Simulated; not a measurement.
# Angle-resolved view of monolayer CrClO, part 2 of 5

How far below the vacuum do the levels of monolayer CrClO lie, and where along the normal do they sit?

DFT, LDA+U, plane-wave PAW, default files, scalar-relativistic (the session's first sound run).

So far. Step 2 (The crystal that the slab is cut from): At this lattice the functional leaves a pressure of -3.8 GPa, which narrows the bands against the functional's own equilibrium.

## 3. Relaxation

System of this step: CrClO. The cell holds 6 atoms: 2 Cl, 2 Cr and 2 O. Its edges and angles: a = 3.190 Å, b = 3.867 Å, c = 20.067 Å, α = 90.0°, β = 90.0°, γ = 90.0°. It derives from CrClO. How the cell was made: sheets cut from a layered crystal; 1 sheet. Regions: L1, 1 atom (1 Cl); L2, 2 atoms (1 O and 1 Cr); L3, 2 atoms (1 Cr and 1 O); rest, 1 atom (1 Cl). Vacuum lies along c.

Levels and vacuum steps follow bond lengths, so the atoms are relaxed first. A dispersion term is on. Its parameters are those fitted for PBE, a rough choice beside LDA, which binds strongly by itself.

File input.yaml:

```yaml
crystal:
  lattice:
    - [3.19007562, 0.0, 0.0]
    - [0.0, 3.86656054, 0.0]
    - [0.0, 0.0, 20.0669588384]
  atoms:
    - { symbol: Cl, position: [0.5, 0.0, 0.626251289] }
    - { symbol: Cr, position: [0.0, 0.0, 0.542023381], spin: 3.0 }
    - { symbol: O, position: [0.0, 0.5, 0.52067957] }
    - { symbol: O, position: [0.5, 0.0, 0.47932043] }
    - { symbol: Cr, position: [0.5, 0.5, 0.457976619], spin: 3.0 }
    - { symbol: Cl, position: [0.0, 0.5, 0.373748711] }
magnetization:
  spin_polarized: true
kpoints:
  mp_grid: { grid: [8, 6, 1] }
scf:
  occupations: { method: fermi_dirac, width: 0.02 }
  n_extra_bands: 8
hamiltonian:
  xc: lda
  pseudopotentials: { kind: paw }
  dispersion: d3bj
  hubbard: [{ species: Cr, l: d, u_eff: 3.7 }]
output:
  forces: true
  write_potential: true
  volumetric_format: []
relax:
  f_tol: 0.03
  max_steps: 45
  cell: { fix: [c, alpha, beta] }
```

Run with:

```sh
dft run input.yaml --threads 4 --pin off --max-ram 12288MiB --backend cpu --events-out ev --progress --plain --runs-dir out
```

Numbers of over 12 decimals in the logs are rounded to 6 here.

The log of the run:

```text
Warning: the band count 35 (scf.n_extra_bands) hosts the net moment |M| = 6.0000 μB (N_el = 54) but caps the reachable moment at 2·n_bands − N_el = 16.0000 μB, below the 36 bands that the automatic rule leaves for it — a moment growing past the seed, or the majority channel's smearing tail, pins there with fewer empty majority states than that count leaves; raise or omit scf.n_extra_bands unless the cap is intended
Warning: the engine holds no damping parameters fitted to this dispersion correction and functional, so the run takes those fitted to pbe (hamiltonian.dispersion, under Limitations)
[...]
Crystal: 6 atoms, lattice volume = 247.518 Å³
Basis set: ecut = 420 eV, 4877 PW (Γ)
Bands: 35, of which v1, the nominal top of the filled ones, is band 27 counted from 1 (26 counted from 0)
Symmetry: 8 space group operations
[...]
k-points: 20 of 48
[...]
Starting moments: Σ|m| = 6 μB on 2 of 6 sites
[...]
SCF iter   1: F=—  HF=-9850.604168 eV  |F-HF|=—  |Δ(HF+E_count)|=         —  Δρ=5.92e-2 (↑5.24e-2 ↓5.92e-2)  dr2=3.08e1  dr2_m=4.23e-1  M=6.000 μB ∫|m|=6.316 μB  β_m=1.00  ethr=3.10e-3  ⟨swp⟩=9.9  Hψ=7030  notcnv=0
[...]
spin=Collinear: Resta preconditioning applied to the charge; magnetization (m = ρ↑ − ρ↓) channel mixes plain (no charge-response kernel on spin).
SCF iter   2: F=—  HF=-9844.659493 eV  |F-HF|=—  |Δ(HF+E_count)|=    5.94e0  Δρ=1.96e-2 (↑1.57e-2 ↓1.96e-2)  dr2=1.14e0  dr2_m=3.73e-1  M=6.000 μB ∫|m|=6.771 μB  β_m=1.00  ethr=3.10e-3  ⟨swp⟩=3.8  Hψ=4130  notcnv=0  defer=34
[...]
SCF iter   4: F=—  HF=-9844.857247 eV  |F-HF|=—  |Δ(HF+E_count)|=   8.71e-2  Δρ=2.47e-3 (↑2.47e-3 ↓2.19e-3)  dr2=2.80e-2  dr2_m=2.61e-4  M=6.000 μB ∫|m|=6.769 μB  β_m=0.30  ethr=5.80e-4  ⟨swp⟩=2.8  Hψ=2587  notcnv=0  defer=38
[...]
spin-set hold released at iteration 4 (site moments contracting): the magnetisation degrees of freedom join the quasi-Newton model from the next iteration; the mixer history was flushed
SCF iter   5: F=—  HF=-9844.991390 eV  |F-HF|=—  |Δ(HF+E_count)|=   1.34e-1  Δρ=1.92e-3 (↑1.92e-3 ↓1.55e-3)  dr2=1.37e-2  dr2_m=5.12e-4  M=6.000 μB ∫|m|=6.736 μB  β_m=0.65  ethr=5.18e-5  ⟨swp⟩=2.4  Hψ=2040  notcnv=0  defer=38
[...]
SCF iter  19: F=-9845.147450 eV  HF=-9845.147450 eV  |F-HF|=9.48e-10  |Δ(HF+E_count)|=  7.89e-10  Δρ=6.40e-7 (↑6.40e-7 ↓2.02e-7)  dr2=1.45e-9  dr2_m=1.47e-10  M=6.000 μB ∫|m|=6.545 μB  ethr=2.19e-11  ⟨swp⟩=6.5  Hψ=8472  notcnv=0
SCF 1 converged in 19 iterations: F = -9845.147450 eV  dr2 = 1.45e-9
[...]
relax step   1: F+E_penalty+E_count = -9845.14744960 eV  Δ(F+E_penalty+E_count) = +0.000e0 eV  max|allowed force component| = 3.934e-1 eV/Å  Δτ_max = 0.0000 Å  P = -2.056 GPa  Ω = 247.518 Å³  fix = [c, alpha, beta]  reactions: c -1.627 GPa  (19 SCF iters, dr2 threshold 1.00e-7 eV, accepted)
Crystal: 6 atoms, lattice volume = 242.322 Å³
Basis set: ecut = 420 eV, 4757 PW (Γ)
[...]
Starting moments: Σ|m| = 6 μB on 2 of 6 sites; this step starts from the density that it was given
[...]
iter 1 solved again at ethr=3.88e-5 eV; its pass at ethr=3.10e-3 eV (dr2=2.10e-2 eV) is discarded
[...]
SCF iter   7: F=-9845.215396 eV  HF=-9845.215396 eV  |F-HF|=1.33e-7  |Δ(HF+E_count)|=   8.00e-7  Δρ=6.43e-6 (↑6.43e-6 ↓2.08e-6)  dr2=1.69e-7  dr2_m=1.93e-8  M=6.000 μB ∫|m|=6.471 μB  ethr=1.11e-9  ⟨swp⟩=10.4  Hψ=10070  notcnv=0
SCF 2 converged in 7 iterations: F = -9845.215396 eV  dr2 = 1.69e-7
relax step   2: F+E_penalty+E_count = -9845.21539595 eV  Δ(F+E_penalty+E_count) = -6.795e-2 eV  max|allowed force component| = 1.301e-1 eV/Å  Δτ_max = 0.0176 Å  P = -0.805 GPa  Ω = 242.322 Å³  energy of the carried Pulay correction = +5.191e-3 eV  fix = [c, alpha, beta]  reactions: c -0.575 GPa  (7 SCF iters, dr2 threshold 6.00e-7 eV, accepted)
Crystal: 6 atoms, lattice volume = 238.966 Å³
Basis set: ecut = 420 eV, 4665 PW (Γ)
[...]
SCF iter   7: F=-9845.229756 eV  HF=-9845.229756 eV  |F-HF|=8.37e-8  |Δ(HF+E_count)|=   3.24e-7  Δρ=4.96e-6 (↑4.96e-6 ↓1.36e-6)  dr2=1.01e-7  dr2_m=1.13e-8  M=6.000 μB ∫|m|=6.426 μB  ethr=8.26e-10  ⟨swp⟩=8.0  Hψ=10024  notcnv=0
SCF 3 converged in 7 iterations: F = -9845.229756 eV  dr2 = 1.01e-7
relax step   3: F+E_penalty+E_count = -9845.22975625 eV  Δ(F+E_penalty+E_count) = -1.436e-2 eV  max|allowed force component| = 1.550e-2 eV/Å  Δτ_max = 0.0084 Å  P = +0.073 GPa  Ω = 238.966 Å³  energy of the carried Pulay correction = +8.603e-3 eV  fix = [c, alpha, beta]  reactions: c +0.088 GPa  (7 SCF iters, dr2 threshold 6.00e-7 eV, accepted)
[...]
relax step   4: F+E_penalty+E_count = -9845.22963484 eV  Δ(F+E_penalty+E_count) = +1.214e-4 eV  max|allowed force component| = 1.064e-3 eV/Å  Δτ_max = 0.0014 Å  P = +0.006 GPa  Ω = 239.158 Å³  energy of the carried Pulay correction = +8.407e-3 eV  fix = [c, alpha, beta]  reactions: c +0.022 GPa  (6 SCF iters, dr2 threshold 1.68e-8 eV, accepted)
[...]
relax step   5: F+E_penalty+E_count = -9845.22269003 eV  Δ(F+E_penalty+E_count) = +6.945e-3 eV  max|allowed force component| = 9.321e-4 eV/Å  Δτ_max = 0.0000 Å  P = -0.042 GPa  Ω = 239.158 Å³  fix = [c, alpha, beta]  reactions: c -0.006 GPa  stress off target by 6.60e-2 GPa on what of the cell is left free  SCF on the basis re-selected at this cell (its energy is not comparable with the rows above)  (7 SCF iters)
[...]
relax step   6: F+E_penalty+E_count = -9845.22307066 eV  Δ(F+E_penalty+E_count) = -3.806e-4 eV  max|allowed force component| = 1.572e-3 eV/Å  Δτ_max = 0.0016 Å  P = -0.003 GPa  Ω = 238.840 Å³  energy of the carried Pulay correction = +3.254e-4 eV  fix = [c, alpha, beta]  reactions: c -0.010 GPa  (6 SCF iters, dr2 threshold 1.09e-8 eV, accepted)
[...]
SCF iter   1: F=—  HF=-9845.222826 eV  |F-HF|=—  |Δ(HF+E_count)|=         —  Δρ=3.76e-6 (↑3.61e-6 ↓3.76e-6)  dr2=2.32e-8  dr2_m=3.14e-9  M=6.000 μB ∫|m|=6.427 μB  β_m=0.30  ethr=1.07e-6  ⟨swp⟩=4.0  Hψ=11628  notcnv=0
eigensolver tolerance schedule: the retry pair's looser diagonalisation over-reported the residual by 24862.24 of it (diagonalisation noise at an unbounded share of the residual, at the tolerance the schedule requests for it); recorded, not acted on — ethr = c·dr2/N_el stays at c = 1.0e-1
[...]
SCF iter   2: F=—  HF=-9845.222758 eV  |F-HF|=—  |Δ(HF+E_count)|=   6.82e-5  Δρ=2.41e-6 (↑2.41e-6 ↓2.11e-6)  dr2=7.58e-9  dr2_m=1.64e-9  M=6.000 μB ∫|m|=6.427 μB  β_m=0.43  ethr=4.29e-11  ⟨swp⟩=4.2  Hψ=4164  notcnv=0
[...]
SCF iter   7: F=-9845.222758 eV  HF=-9845.222758 eV  |F-HF|=1.27e-11  |Δ(HF+E_count)|=  9.09e-12  Δρ=2.71e-8 (↑2.71e-8 ↓1.96e-8)  dr2=1.91e-12  dr2_m=3.29e-13  M=6.000 μB ∫|m|=6.427 μB  ethr=1.00e-12  ⟨swp⟩=6.0  Hψ=6104  notcnv=0
SCF 7 converged in 7 iterations: F = -9845.222758 eV  dr2 = 1.91e-12
relax step   7: F+E_penalty+E_count = -9845.22275825 eV  Δ(F+E_penalty+E_count) = +3.124e-4 eV  max|allowed force component| = 1.552e-3 eV/Å  Δτ_max = 0.0000 Å  P = -0.004 GPa  Ω = 238.840 Å³  fix = [c, alpha, beta]  reactions: c -0.010 GPa  stress off target by 5.07e-3 GPa on what of the cell is left free  SCF on the basis re-selected at this cell (its energy is not comparable with the rows above)  (7 SCF iters)
[...]
WARN: The output density's exchange-correlation potential varies sharply where the density is thin. Do not read a vacuum level from v_tot or v_xc, or from such a field of the output density. On a cell that repeats whose density bears no net charge and no dipole along the vacuum's axis use v_es (v_loc + v_h of the components); under efield.dipole_correction with no amplitude use v_es + v_field, which holds any externa [...]
SCF converged after 7 iterations
Magnetization: 6.0000 μB (30.0000 up, 24.0000 down)
Absolute magnetization: 6.4260 μB (∫|ρ↑−ρ↓|, with the PAW one-centre terms)
[...]
Per-site moments (μB) at R_I (Å): [(-0.022455, 0.945792), (2.442533, 0.803236), (-0.042285, 0.803236), (-0.042285, 0.803236), (2.442533, 0.803236), (-0.022455, 0.945792)]
Free energy (F): -9845.222758 eV
[...]
Internal energy: -9845.222758 eV  (E = F + TS)
E sigma→0 (E₀):  -9845.222758 eV
Fermi energy:    -0.797153 eV
[...]
--- Forces (eV/Å), atoms counted from 1 ---
  atom   1  Cl     0.00000000     0.00000000    -0.00155244
  atom   2  Cr     0.00000000     0.00000000     0.00052007
  atom   3  O      0.00000000     0.00000000    -0.00111101
  atom   4  O      0.00000000     0.00000000     0.00111101
  atom   5  Cr     0.00000000     0.00000000    -0.00052007
  atom   6  Cl     0.00000000     0.00000000     0.00155244
  max |Σ_I F_I| component: 2.17e-19 eV/Å
--- Stress (GPa, compression-positive) ---
        0.002701       0.000000       0.000000
        0.000000      -0.005070       0.000000
        0.000000       0.000000      -0.010297
  P = ⅓ Tr σ = -0.0042 GPa (-0.042 kbar)
--- Band table (eV; the first three rows and the last of 40) ---
  k-point 0 ↑: bands = [... 23 lower, -3.8876, -3.8307, -3.6836, -2.9652, -2.8870, -2.0792, -1.5938, 0.1980, ... 4 higher]
  k-point 1 ↑: bands = [... 23 lower, -3.9999, -3.7030, -3.3544, -2.8192, -2.7048, -2.5023, -2.0524, 0.5393, ... 4 higher]
  k-point 2 ↑: bands = [... 23 lower, -4.0408, -3.5078, -2.9193, -2.8678, -2.5942, -2.5643, -2.2347, 0.9840, ... 4 higher]
  k-point 19 ↓: bands = [... 23 lower, -3.7108, 1.8478, 1.8478, 2.1924, 2.1924, 2.5981, 2.5981, 2.9772, ... 4 higher]
Occupation matrices written to <dir>
--- The result so far, ahead of a search for a lower minimum behind the relaxation; the run's own can be another ---
--- Relaxed structure (5 steps of the walk, 5 accepted, 2 SCFs on fresh bases) ---
  F+E_penalty+E_count = -9845.22275825 eV   max|allowed force component| = 1.552e-3 eV/Å   (the final SCF, on the basis selected at the relaxed cell)
  cell:  # Å, volume = 238.8396 Å³
    - [3.131408, 0.0, 0.0]
    - [0.0, 3.800888, 0.0]
    - [0.0, 0.0, 20.0669588384]
  atoms:
    - { symbol: Cl, position: [0.5, 0.0, 0.625110] }
    - { symbol: Cr, position: [0.0, 0.0, 0.541639] }
    - { symbol: O, position: [0.0, 0.500000, 0.520494] }
    - { symbol: O, position: [0.5, 0.0, 0.479506] }
    - { symbol: Cr, position: [0.5, 0.500000, 0.458361] }
    - { symbol: Cl, position: [0.0, 0.500000, 0.374890] }
--- Search for a lower minimum behind the relaxation: the rows below count on from the relaxation's ---
SCF iter   1: F=—  HF=-9850.293312 eV  |F-HF|=—  |Δ(HF+E_count)|=         —  Δρ=6.52e-2 (↑6.52e-2 ↓4.87e-2)  dr2=2.88e1  dr2_m=8.49e-1  M=6.000 μB ∫|m|=6.275 μB  β_m=0.30  ethr=3.10e-3  ⟨swp⟩=9.9  Hψ=7246  notcnv=0
[...]
SCF iter  13: F=-9845.222758 eV  HF=-9845.222758 eV  |F-HF|=3.27e-10  |Δ(HF+E_count)|=   5.54e-9  Δρ=4.63e-7 (↑4.63e-7 ↓3.94e-7)  dr2=6.70e-10  dr2_m=2.19e-10  M=6.000 μB ∫|m|=6.427 μB  ethr=1.15e-11  ⟨swp⟩=1.1  Hψ=4331  notcnv=0
SCF 1 converged in 13 iterations: F = -9845.222758 eV  dr2 = 6.70e-10
a single-point calculation of the run's input, under the relaxation's own `scf.mixing.negative_modes` where the relaxation goes by `scf.lower_state_search: light` itself or types `scf.max_iter`, was made at the relaxed geometry, from the atoms, in 13 SCF iterations in all. It converged +0.0 meV from the relaxation's final energy, with moments (-0.02, 2.44, -0.04, -0.04, 2.44, -0.02 Bohr magnetons, atom by atom), which does not count as lower, and the relaxation's result stands. No further magnetic order was relaxed to its end, and one can end lower (see `relax.adjacent_minimum`).
SCF converged after 7 iterations
Magnetization: 6.0000 μB (30.0000 up, 24.0000 down)
Absolute magnetization: 6.4260 μB (∫|ρ↑−ρ↓|, with the PAW one-centre terms)
[...]
Per-site moments (μB) at R_I (Å): [(-0.022455, 0.945792), (2.442533, 0.803236), (-0.042285, 0.803236), (-0.042285, 0.803236), (2.442533, 0.803236), (-0.022455, 0.945792)]
Free energy (F): -9845.222758 eV
[...]
Internal energy: -9845.222758 eV  (E = F + TS)
E sigma→0 (E₀):  -9845.222758 eV
Fermi energy:    -0.797153 eV
[...]
--- Forces (eV/Å), atoms counted from 1 ---
  atom   1  Cl     0.00000000     0.00000000    -0.00155244
  atom   2  Cr     0.00000000     0.00000000     0.00052007
  atom   3  O      0.00000000     0.00000000    -0.00111101
  atom   4  O      0.00000000     0.00000000     0.00111101
  atom   5  Cr     0.00000000     0.00000000    -0.00052007
  atom   6  Cl     0.00000000     0.00000000     0.00155244
  max |Σ_I F_I| component: 2.17e-19 eV/Å
--- Stress (GPa, compression-positive) ---
        0.002701       0.000000       0.000000
        0.000000      -0.005070       0.000000
        0.000000       0.000000      -0.010297
  P = ⅓ Tr σ = -0.0042 GPa (-0.042 kbar)
--- Band table (eV; the first three rows and the last of 40) ---
  k-point 0 ↑: bands = [... 23 lower, -3.8876, -3.8307, -3.6836, -2.9652, -2.8870, -2.0792, -1.5938, 0.1980, ... 4 higher]
  k-point 1 ↑: bands = [... 23 lower, -3.9999, -3.7030, -3.3544, -2.8192, -2.7048, -2.5023, -2.0524, 0.5393, ... 4 higher]
  k-point 2 ↑: bands = [... 23 lower, -4.0408, -3.5078, -2.9193, -2.8678, -2.5942, -2.5643, -2.2347, 0.9840, ... 4 higher]
  k-point 19 ↓: bands = [... 23 lower, -3.7108, 1.8478, 1.8478, 2.1924, 2.1924, 2.5981, 2.5981, 2.9772, ... 4 higher]
--- Relaxed structure (5 steps of the walk, 5 accepted, 2 SCFs on fresh bases) ---
[...]
cell:  # Å, volume = 238.8396 Å³
    - [3.131408, 0.0, 0.0]
    - [0.0, 3.800888, 0.0]
    - [0.0, 0.0, 20.0669588384]
  atoms:
    - { symbol: Cl, position: [0.5, 0.0, 0.625110] }
    - { symbol: Cr, position: [0.0, 0.0, 0.541639] }
    - { symbol: O, position: [0.0, 0.500000, 0.520494] }
    - { symbol: O, position: [0.5, 0.0, 0.479506] }
    - { symbol: Cr, position: [0.5, 0.500000, 0.458361] }
    - { symbol: Cl, position: [0.0, 0.500000, 0.374890] }
```

Wall time 38 s (4 threads of Intel Xeon Platinum 8488C (Sapphire Rapids), shared host); peak memory 0.95 GiB; 2.3 min of CPU time.

The steps of the relaxation:

| step | energy less that of the first step (eV) | largest force component (eV/Å) | pressure (GPa) | volume (Å³) |
| --- | --- | --- | --- | --- |
| 1 | 0.0000 | 0.3934 | -2.06 | 247.52 |
| 2 | -0.0679 | 0.1301 | -0.80 | 242.32 |
| 3 | -0.0823 | 0.0155 | 0.07 | 238.97 |
| 4 | -0.0822 | 0.0011 | 0.01 | 239.16 |
| 5* | -0.0752 | 0.0009 | -0.04 | 239.16 |
| 6 | -0.0756 | 0.0016 | 0.00 | 238.84 |
| 7* | -0.0753 | 0.0016 | 0.00 | 238.84 |
| 7* | -0.0753 | 0.0016 | 0.00 | 238.84 |

Relaxation steps marked * repeat the geometry before them on a plane-wave basis chosen anew for their cell, so energy and pressure can jump there.

The run keeps the 8 symmetry operations that it works with, so distortions that break them were not tested.

```csv
cell as run,before,after,change
a (Å),3.190,3.131,-1.8 %
b (Å),3.867,3.801,-1.7 %
```

The atoms that moved most (Å, along periodic axes as changes of fractional coordinates times the final cell, across vacuum about the mean position):

| atom | dx | dy | dz | length |
| --- | --- | --- | --- | --- |
| Cl1 | 0.000 | 0.000 | -0.023 | 0.023 |
| Cl6 | 0.000 | 0.000 | 0.023 | 0.023 |
| Cr2 | 0.000 | 0.000 | -0.008 | 0.008 |
| Cr5 | 0.000 | 0.000 | 0.008 | 0.008 |

The relaxed structure:

```cif
data_structure
_symmetry_space_group_name_H-M 'P 1'
_symmetry_Int_Tables_number 1
_cell_length_a 3.1314
_cell_length_b 3.8009
_cell_length_c 20.0670
_cell_angle_alpha 90.000
_cell_angle_beta 90.000
_cell_angle_gamma 90.000
_cell_volume 238.84
loop_
_atom_site_label
_atom_site_type_symbol
_atom_site_fract_x
_atom_site_fract_y
_atom_site_fract_z
_atom_site_occupancy
Cl1 Cl 0.50000 0.00000 0.62511 1
Cr2 Cr 0.00000 0.00000 0.54164 1
O3 O 0.00000 0.50000 0.52049 1
O4 O 0.50000 0.00000 0.47951 1
Cr5 Cr 0.50000 0.50000 0.45836 1
Cl6 Cl 0.00000 0.50000 0.37489 1
```

This step gave:

* free energy: -9845.2228 eV
* Fermi energy: -0.7972 eV
* magnetization: 6.000 μB
* absolute magnetization: 6.426 μB
* site moments: -0.02245, 2.443, -0.04229, -0.04229, 2.443, -0.02245 μB
* pressure: -0.004222 GPa
* gap on the k-mesh: 1.611 eV
* ionisation potential, upper face: 6.772 eV
* upper vacuum level less the lowest empty level (Kohn–Sham affinity): 5.161 eV
* ionisation potential, lower face: 6.772 eV

The relaxation ends with a largest force component of 0.0016 eV/Å.

(Continued in part 3 of 5.)

[Logs are printed without paths, hosts, clocks, repeated set-up lines and the standing remarks that a program may print on its own settings, such as how far it seeks lower states.]

[Hosts, paths, dates, database ids (printed as entryN), source tags and the programs' standing remarks are cut or masked in the printed files.]

[Maps of the electrostatic potential energy from the program leave out the sawtooth potential of an applied field or a dipole correction, so their vacuum need not be flat; work functions include it.]
